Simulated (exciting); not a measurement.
WOF4, space group I4, F K edge of atom 2, with 1 W at 1.86 Å (terminal, site symmetry 1); the tensor is averaged over the atoms equivalent by symmetry. Method: exciting, all-electron LAPW+lo, LDA, exchange and screened direct term (singlet BSE), 3×3×3 shifted k points, 35 conduction bands, |G+q| up to 3 bohr⁻¹, full RPA screening with nempty = 62, Lorentzian half width 0.45 eV.

```
W F O
1.0
    -3.26315    3.26315    1.97254
     3.26315   -3.26315    1.97254
     3.26315    3.26315   -1.97254
W F O
1 4 1
Direct
  0.99858 0.99858 0.00000
  0.80771 0.16048 0.81670
  0.16048 0.34379 0.35277
  0.99101 0.80771 0.64723
  0.34379 0.99101 0.18330
  0.55934 0.55934 0.00000
```

Energy from the Kohn–Sham onset, core level to the lowest empty state found on the meshes used; scaled to the maximum of the polarisation mean:

```tsv
E (eV)	curve 1	curve 2
-7.5	0.02	0.03
-7.0	0.03	0.04
-6.5	0.03	0.05
-6.0	0.05	0.07
-5.5	0.07	0.11
-5.0	0.10	0.19
-4.5	0.19	0.46
-4.0	0.43	1.13
-3.5	1.19	0.87
-3.0	1.05	0.50
-2.5	0.38	0.23
-2.0	0.19	0.15
-1.5	0.15	0.15
-1.0	0.16	0.20
-0.5	0.24	0.36
0.0	0.54	0.90
0.5	0.53	0.93
1.0	0.22	0.53
1.5	0.12	0.31
2.0	0.11	0.18
2.5	0.11	0.14
3.0	0.16	0.16
3.5	0.22	0.23
4.0	0.23	0.27
4.5	0.23	0.29
5.0	0.20	0.33
5.5	0.26	0.39
6.0	0.47	0.48
6.5	0.59	0.56
7.0	0.53	0.56
7.5	0.47	0.57
8.0	0.46	0.62
8.5	0.46	0.58
9.0	0.49	0.54
9.5	0.43	0.49
10.0	0.36	0.46
10.5	0.34	0.40
11.0	0.32	0.37
11.5	0.31	0.31
12.0	0.30	0.26
12.5	0.34	0.23
13.0	0.34	0.20
13.5	0.28	0.18
14.0	0.20	0.16
14.5	0.15	0.14
15.0	0.14	0.14
15.5	0.14	0.14
16.0	0.13	0.14
16.5	0.11	0.13
17.0	0.12	0.13
17.5	0.17	0.15
18.0	0.21	0.18
18.5	0.25	0.20
19.0	0.31	0.21
19.5	0.38	0.24
20.0	0.37	0.23
20.5	0.29	0.20
21.0	0.22	0.15
21.5	0.18	0.14
22.0	0.15	0.13
22.5	0.12	0.11
23.0	0.12	0.10
23.5	0.11	0.10
24.0	0.09	0.11
24.5	0.09	0.11
25.0	0.10	0.13
```

The curves are the diagonal elements of Im ε for ε ∥ c and ⊥ c. Which is which?

Curve 1: ε ∥ c, maxima -3.3 eV (1.46), 0.2 eV (0.69) and 6.7 eV (0.60); 4 lower ones aren't listed. Curve 2: ε ⊥ c, maxima -3.9 eV (1.17), 0.2 eV (1.15) and 8.1 eV (0.62); 2 lower ones aren't listed. A K edge probes the empty p states along ε, which follow the bonds' lengths and directions.

What the underlying runs cost (exciting, LDA, LAPW, WOF4, 6 atoms), all on 4 MPI ranks of Arm Neoverse V2, shared host:

| run | k-mesh | empty bands | wall time |
| --- | --- | --- | --- |
| SCF | 4×4×3 | – | 10 min |
| core-level BSE | 3×3×3 | 35 | 21 min |

Each time is that of one step. Some steps read the files of earlier runs, which need not all be listed here.

[Banner, clock and machine lines of the logs are left out without a mark of their own.]

[Logs are printed without paths, hosts, clocks, repeated set-up lines and the standing remarks that a program may print on its own settings, such as how far it seeks lower states.]

[Hosts, paths, dates, database ids (printed as entryN), source tags and the programs' standing remarks are cut or masked in the printed files.]
